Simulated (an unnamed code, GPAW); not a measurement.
# MnH2O2 (model structure) sheet: optical absorption

Wanted: the polarisability per area and the absorbance of a MnH2O2 (model structure) sheet. The cell was made here by substitution or stacking, whether or not such a phase is known. The cell is first relaxed with the unnamed code.

Method: DFT, LDA, plane-wave PAW (GPAW data sets), scalar-relativistic, RPA, optical limit, in GPAW 26.7.0.

Most raw output is cut from this account.

### 1. Starting point

The cell holds 5 atoms: 1 Mn, 2 O and 2 H. Its edges and angles: a = 3.131 Å, b = 3.131 Å, c = 31.711 Å, α = 90.0°, β = 90.0°, γ = 60.0°. All Mg replaced by Mn in a single layer of MgH2O2. Vacuum lies along c. The height across the vacuum is the one that the program set for its solve, not the one typed.

Coordinates:

```cif
data_structure
_symmetry_space_group_name_H-M 'P 1'
_symmetry_Int_Tables_number 1
_cell_length_a 3.1311
_cell_length_b 3.1311
_cell_length_c 31.7114
_cell_angle_alpha 90.000
_cell_angle_beta 90.000
_cell_angle_gamma 60.000
_cell_volume 269.24
loop_
_atom_site_label
_atom_site_type_symbol
_atom_site_fract_x
_atom_site_fract_y
_atom_site_fract_z
_atom_site_occupancy
Mn1 Mn 0.33333 0.33333 0.31498 1
O2 O 0.00003 0.00003 0.34776 1
O3 O 0.66663 0.66663 0.28220 1
H4 H 0.97173 0.97173 0.37735 1
H5 H 0.69493 0.69493 0.25261 1
```

### 2. Relaxation

The structure was built or cut out here, so it is relaxed before any spectrum is computed.

This step: DFT, LDA, plane-wave PAW, default files, scalar-relativistic, relaxation (unnamed code).

Input file input.yaml:

```yaml
crystal:
  lattice:
    - [3.1310853705, -3.0e-10, 0.0]
    - [1.56554269, 2.7115994695, 0.0]
    - [0.0, 0.0, 19.9770838]
  atoms:
    - { symbol: Mn, position: [0.3333333333, 0.3333333333, 0.5], spin: 4.0 }
    - { symbol: O, position: [3.33333e-05, 3.33333e-05, 0.5520372] }
    - { symbol: O, position: [0.6666333333, 0.6666333333, 0.4479628] }
    - { symbol: H, position: [0.9717333333, 0.9717333333, 0.5990063] }
    - { symbol: H, position: [0.6949333333, 0.6949333333, 0.4009937] }
  periodic: [true, true, false]
magnetization:
  spin_polarized: true
kpoints:
  mp_grid: { grid: [8, 8, 1] }
scf:
  occupations: { method: fermi_dirac, width: 0.05 }
hamiltonian:
  xc: lda
output:
  forces: true
  stress: true
relax:
  f_tol: 0.02
  max_steps: 50
  cell: {}
```

On the command line:

```sh
$ dft run input.yaml --threads 1 --pin off --max-ram 4096MiB --backend cpu --events-out ev --progress --plain --runs-dir out
```

Elapsed: 2 min, on 1 thread of Arm Neoverse V1, shared host; peak memory 0.6 GiB.

With the open boundary the program solves in a cell lengthened to 31.7 Å along the normal; volumes below are of that cell.

The steps of the relaxation:

| step | energy less that of the first step (eV) | largest force component (eV/Å) | volume (Å³) |
| --- | --- | --- | --- |
| 1 | 0.0000 | 1.2022 | 269.24 |
| 2 | -0.0642 | 0.2587 | 275.37 |
| 3 | -0.0780 | 0.1598 | 282.34 |
| 4 | -0.0818 | 0.0677 | 283.09 |
| 5 | -0.0816 | 0.0378 | 283.43 |
| 6 | -0.0817 | 0.0071 | 283.36 |
| 7* | -0.1002 | 0.0103 | 283.36 |
| 8 | -0.0994 | 0.0237 | 284.97 |
| 9 | -0.0988 | 0.0004 | 285.66 |
| 10* | -0.1011 | 0.0007 | 285.66 |

Relaxation steps marked * repeat the geometry before them on a plane-wave basis chosen anew for their cell, so energy and pressure can jump there.

Forces are held to the 4 operations that the run works with; a distortion that breaks them can't arise in this run.

| cell as run | before | after | change |
| --- | --- | --- | --- |
| a (Å) | 3.131 | 3.225 | +3.0 % |
| b (Å) | 3.131 | 3.225 | +3.0 % |
| γ (°) | 60.00 | 59.99 | -0.0 % |

The atoms that moved most (Å, along periodic axes as changes of fractional coordinates times the final cell, across vacuum about the mean position):

| atom | dx | dy | dz | length |
| --- | --- | --- | --- | --- |
| H5 | -0.137 | -0.079 | -0.034 | 0.162 |
| H4 | 0.137 | 0.079 | 0.034 | 0.162 |

The relaxed structure:

```xyz
5
Lattice="3.2254 0.0004 0.0000 1.6131 2.7931 0.0000 0.0000 0.0000 31.7114" Properties=species:S:1:pos:R:3
Mn    1.6128    0.9312    9.9885
O     0.0001    0.0001   11.0279
O     3.2255    1.8622    8.9492
H     4.8387    2.7936   12.0003
H     3.2254    1.8622    7.9768
```

The relaxation ends with a largest force component of 6.6e-4 eV/Å.

### 3. Ground state

First the ground state: is it a metal or has it a gap?

This step: DFT, LDA, plane-wave PAW (GPAW data sets), scalar-relativistic, ground state (GPAW 26.7.0).

The cell differs from the one that the last finished run ended in (c 31.711 → 19.977 Å).

Input file gs.py:

```python
from ase import Atoms
from ase.dft.bandgap import bandgap
from gpaw import GPAW, PW, FermiDirac

atoms = Atoms(['Mn', 'O', 'O', 'H', 'H'],
              cell=[[3.225187808508, -0.000000002942, 0.000000000000],
                    [1.612593906802, 2.793094572673, 0.000000000000],
                    [0.000000000000, 0.000000000000, 19.977083800000]],
              scaled_positions=[[0.333333333333, 0.333333333333, 0.500000000000],
                                [0.000000000000, 0.000000000000, 0.552026894400],
                                [0.666666666667, 0.666666666667, 0.447973105600],
                                [0.000000000000, 0.000000000000, 0.600702705100],
                                [0.666666666667, 0.666666666667, 0.399297294900]],
              pbc=[True, True, False])
atoms.set_initial_magnetic_moments([4.0, 0.0, 0.0, 0.0, 0.0])
atoms.calc = GPAW(mode=PW(450), xc='LDA', kpts={'size': (8, 8, 1), 'gamma': True},
                  occupations=FermiDirac(0.05), maxiter=150, txt='gs.txt')
print('energy (eV)', atoms.get_potential_energy())
print('Fermi level (eV)', atoms.calc.get_fermi_level())
print('valence electrons', atoms.calc.get_number_of_electrons())
print('gap (eV)', bandgap(atoms.calc, output=None)[0])
print('direct gap (eV)', bandgap(atoms.calc, direct=True, output=None)[0])
print('moments', atoms.get_magnetic_moments().round(3).tolist())
atoms.calc.write('gs.gpw')
```

On the command line:

```sh
$ OMP_NUM_THREADS=1 python gs.py
```

This step gave:

```
energy       : -32.34 eV
Fermi energy : -0.2575 eV
electrons    : 29
site moments : 4.306, 0.082, 0.082, 0.007, 0.007 μB
```

There are states at the Fermi level within the smearing, so the occupations stay smeared and the carriers get a Drude term.

### 4. Bands for the response

At the fixed density, many empty bands are solved on the mesh of the response, since the spectrum sums over them.

This step: DFT, LDA, plane-wave PAW (GPAW data sets), scalar-relativistic, bands at fixed density (GPAW 26.7.0).

Input file nscf.py:

```python
from ase.dft.bandgap import bandgap
from gpaw import GPAW, FermiDirac

calc = GPAW('gs.gpw').fixed_density(kpts={'size': (18, 18, 1), 'gamma': True}, nbands=62, convergence={'bands': 56},
                                    occupations=FermiDirac(0.05), txt='nscf.txt')
print('gap (eV)', bandgap(calc, output=None)[0])
print('direct gap (eV)', bandgap(calc, direct=True, output=None)[0])
print('top band over the Fermi level (eV)', min(calc.get_eigenvalues(kpt=k)[55] for k in range(len(calc.get_ibz_k_points()))) - calc.get_fermi_level())
calc.write('full.gpw', mode='all')
```

On the command line:

```sh
$ OMP_NUM_THREADS=1 python nscf.py
```

### 5. Dielectric function, RPA

Transitions between filled and empty bands, summed over the zone, give the optical response, so mesh, band count and broadening shape it.

The induced potential is part of this response.

This step: DFT, LDA, plane-wave PAW (GPAW data sets), scalar-relativistic, RPA, optical limit (GPAW 26.7.0).

Input file df.py:

```python
from gpaw.response.df import DielectricFunction

df = DielectricFunction('full.gpw', frequencies={'type': 'nonlinear', 'domega0': 0.03, 'omega2': 8},
                        ecut=50,
                        eta=0.15,
                        nbands=56,
                        truncation='2D',
                        rate=0.05,
                        txt='df.txt')
for direction in ['x', 'y', 'z']:
    df.get_polarizability(xc='RPA', direction=direction, filename=f'df_{direction}.csv')
```

On the command line:

```sh
$ OMP_NUM_THREADS=1 python df.py
```

This step gave:

```
strongest absorbance peak : 14.12 eV
peak absorbance           : 7.057 %
```

Some rows of df_x.csv (energy; Re and Im without local fields; Re and Im with them):

```text
0.000000, 357.379535, -0.000000, 357.352422, -0.000000
0.460735, -3.301483, 4.151424, -3.327066, 4.152173
0.943989, -0.530588, 1.212824, -0.558442, 1.214684
1.451455, 0.190640, 0.681964, 0.161569, 0.683323
1.984998, 0.521410, 0.487229, 0.491491, 0.488106
2.546682, 0.676307, 0.472876, 0.644846, 0.474647
3.138794, 0.756816, 0.387570, 0.721852, 0.387412
3.763875, 0.894799, 0.424789, 0.857807, 0.424247
4.424758, 0.904999, 0.509162, 0.857858, 0.508948
5.124608, 1.126501, 0.807373, 1.051573, 0.761799
5.866977, 0.634843, 0.772260, 0.615154, 0.744778
6.655862, 0.734734, 0.880325, 0.712249, 0.857971
7.495775, 0.532127, 1.142449, 0.498334, 1.121342
8.391833, 0.075738, 0.973715, 0.051894, 0.944165
9.349861, 0.120491, 0.556246, 0.088899, 0.540236
10.376517, 0.281927, 0.624614, 0.239750, 0.592094
11.479449, 0.220609, 0.691980, 0.165551, 0.637034
12.667487, 0.133966, 0.837226, 0.113022, 0.730454
13.950874, 0.026262, 0.879377, 0.053317, 0.741973
15.341572, -0.182867, 0.650362, -0.114409, 0.578159
16.853625, -0.301729, 0.435274, -0.255873, 0.433312
18.503643, -0.202406, 0.354805, -0.170878, 0.331509
```

The absorbance of the free sheet, E ∥ x or y has structure finer than the step of the table below, so its rows give means over 1 eV, whole bins alone (the curve runs from 0.305 to 19.0 eV). Peaks (eV: height): 7.7: 5.53, 14.1: 7.06, 15.9: 5.74.

Absorbance of the free sheet, E ∥ x or y against photon energy; means over each step:

| photon energy (eV) | absorbance of the free sheet, E ∥ x or y (%) |
| --- | --- |
| 1 | 0.712 |
| 2 | 0.566 |
| 3 | 0.728 |
| 4 | 1.11 |
| 5 | 2.18 |
| 6 | 2.85 |
| 7 | 4.10 |
| 8 | 5.00 |
| 9 | 3.59 |
| 10 | 3.42 |
| 11 | 4.26 |
| 12 | 4.77 |
| 13 | 5.56 |
| 14 | 6.03 |
| 15 | 5.01 |
| 16 | 5.45 |
| 17 | 4.49 |
| 18 | 3.97 |

The Im polarisability per area has structure finer than the step of the table below, so its rows give means over 1 eV, whole bins alone (the curve runs from 0.305 to 19.0 eV). Peaks (eV: height): E ∥ x or y 5.4: 0.952, 7.7: 1.19, 14.1: 0.845; E ∥ z 0.9: 0.254, 2.5: 0.256, 4.4: 0.141, 15.1: 0.223, 17.5: 0.250.

The Im polarisability per area by photon energy; means over each step:

| photon energy (eV) | E ∥ x or y (Å) | E ∥ z (Å) |
| --- | --- | --- |
| 1 | 1.33 | 0.178 |
| 2 | 0.452 | 0.166 |
| 3 | 0.388 | 0.175 |
| 4 | 0.438 | 0.124 |
| 5 | 0.692 | 0.0825 |
| 6 | 0.771 | 0.0474 |
| 7 | 0.956 | 0.0488 |
| 8 | 1.04 | 0.0643 |
| 9 | 0.653 | 0.0895 |
| 10 | 0.556 | 0.0892 |
| 11 | 0.635 | 0.120 |
| 12 | 0.656 | 0.165 |
| 13 | 0.712 | 0.184 |
| 14 | 0.720 | 0.206 |
| 15 | 0.552 | 0.213 |
| 16 | 0.567 | 0.184 |
| 17 | 0.435 | 0.194 |
| 18 | 0.361 | 0.215 |

Table of Re polarisability per area by photon energy:

| photon energy (eV) | E ∥ x or y (Å) | E ∥ z (Å) |
| --- | --- | --- |
| 1 | -0.499 | 0.405 |
| 2 | 0.489 | 0.368 |
| 3 | 0.687 | 0.241 |
| 4 | 0.854 | 0.245 |
| 5 | 1.03 | 0.193 |
| 6 | 0.657 | 0.241 |
| 7 | 0.685 | 0.265 |
| 8 | 0.104 | 0.303 |
| 9 | -0.0238 | 0.283 |
| 10 | 0.190 | 0.302 |
| 11 | 0.222 | 0.322 |
| 12 | 0.124 | 0.308 |
| 13 | 0.0567 | 0.296 |
| 14 | 0.0285 | 0.277 |
| 15 | -0.0981 | 0.248 |
| 16 | -0.198 | 0.240 |
| 17 | -0.232 | 0.287 |
| 18 | -0.196 | 0.224 |

### 6. Summary of results

```json
{
 "strongest absorbance peak": "14.1 eV",
 "peak absorbance": "7.06 %"
}
```

What this shows: At this level (LDA, RPA) the MnH2O2 sheet is metallic or nearly so and absorbs 0.6 % of green light at normal incidence. In the base run the highest peak of the absorbance, the carriers’ rise at the lowest energies apart, is 7.1 % of normally incident light, at 14.12 eV (E ∥ x, up to 19 eV). The carriers' damping of 0.05 eV is typed, not computed; it shapes the response at the lowest energies. The magnetic state comes from one start and need not be the lowest. The sum runs over mesh points, so small or evenly spaced maxima can still be ripples of the mesh. The curves end at 19 eV, about where the summed bands run out. GPAW gives the polarisability directly, with the Coulomb interaction cut off across the sheet. In this version of GPAW the matrix elements of the optical limit are incomplete, which can lower ε − 1 by up to a tenth where first-row anions or d states rule, and shift it by more in d metals. GPAW's carrier term has the form −ωp²/(ω + i·rate)², which damps like twice the rate and fails at low energy, so the curves leave the lowest energies out.

[Machine, clock and banner lines and Python warnings are left out of the logs.]

[Logs are printed without paths, hosts, clocks, repeated set-up lines and the standing remarks that a program may print on its own settings, such as how far it seeks lower states.]

[Hosts, paths, dates, database ids (printed as entryN), source tags and the programs' standing remarks are cut or masked in the printed files.]
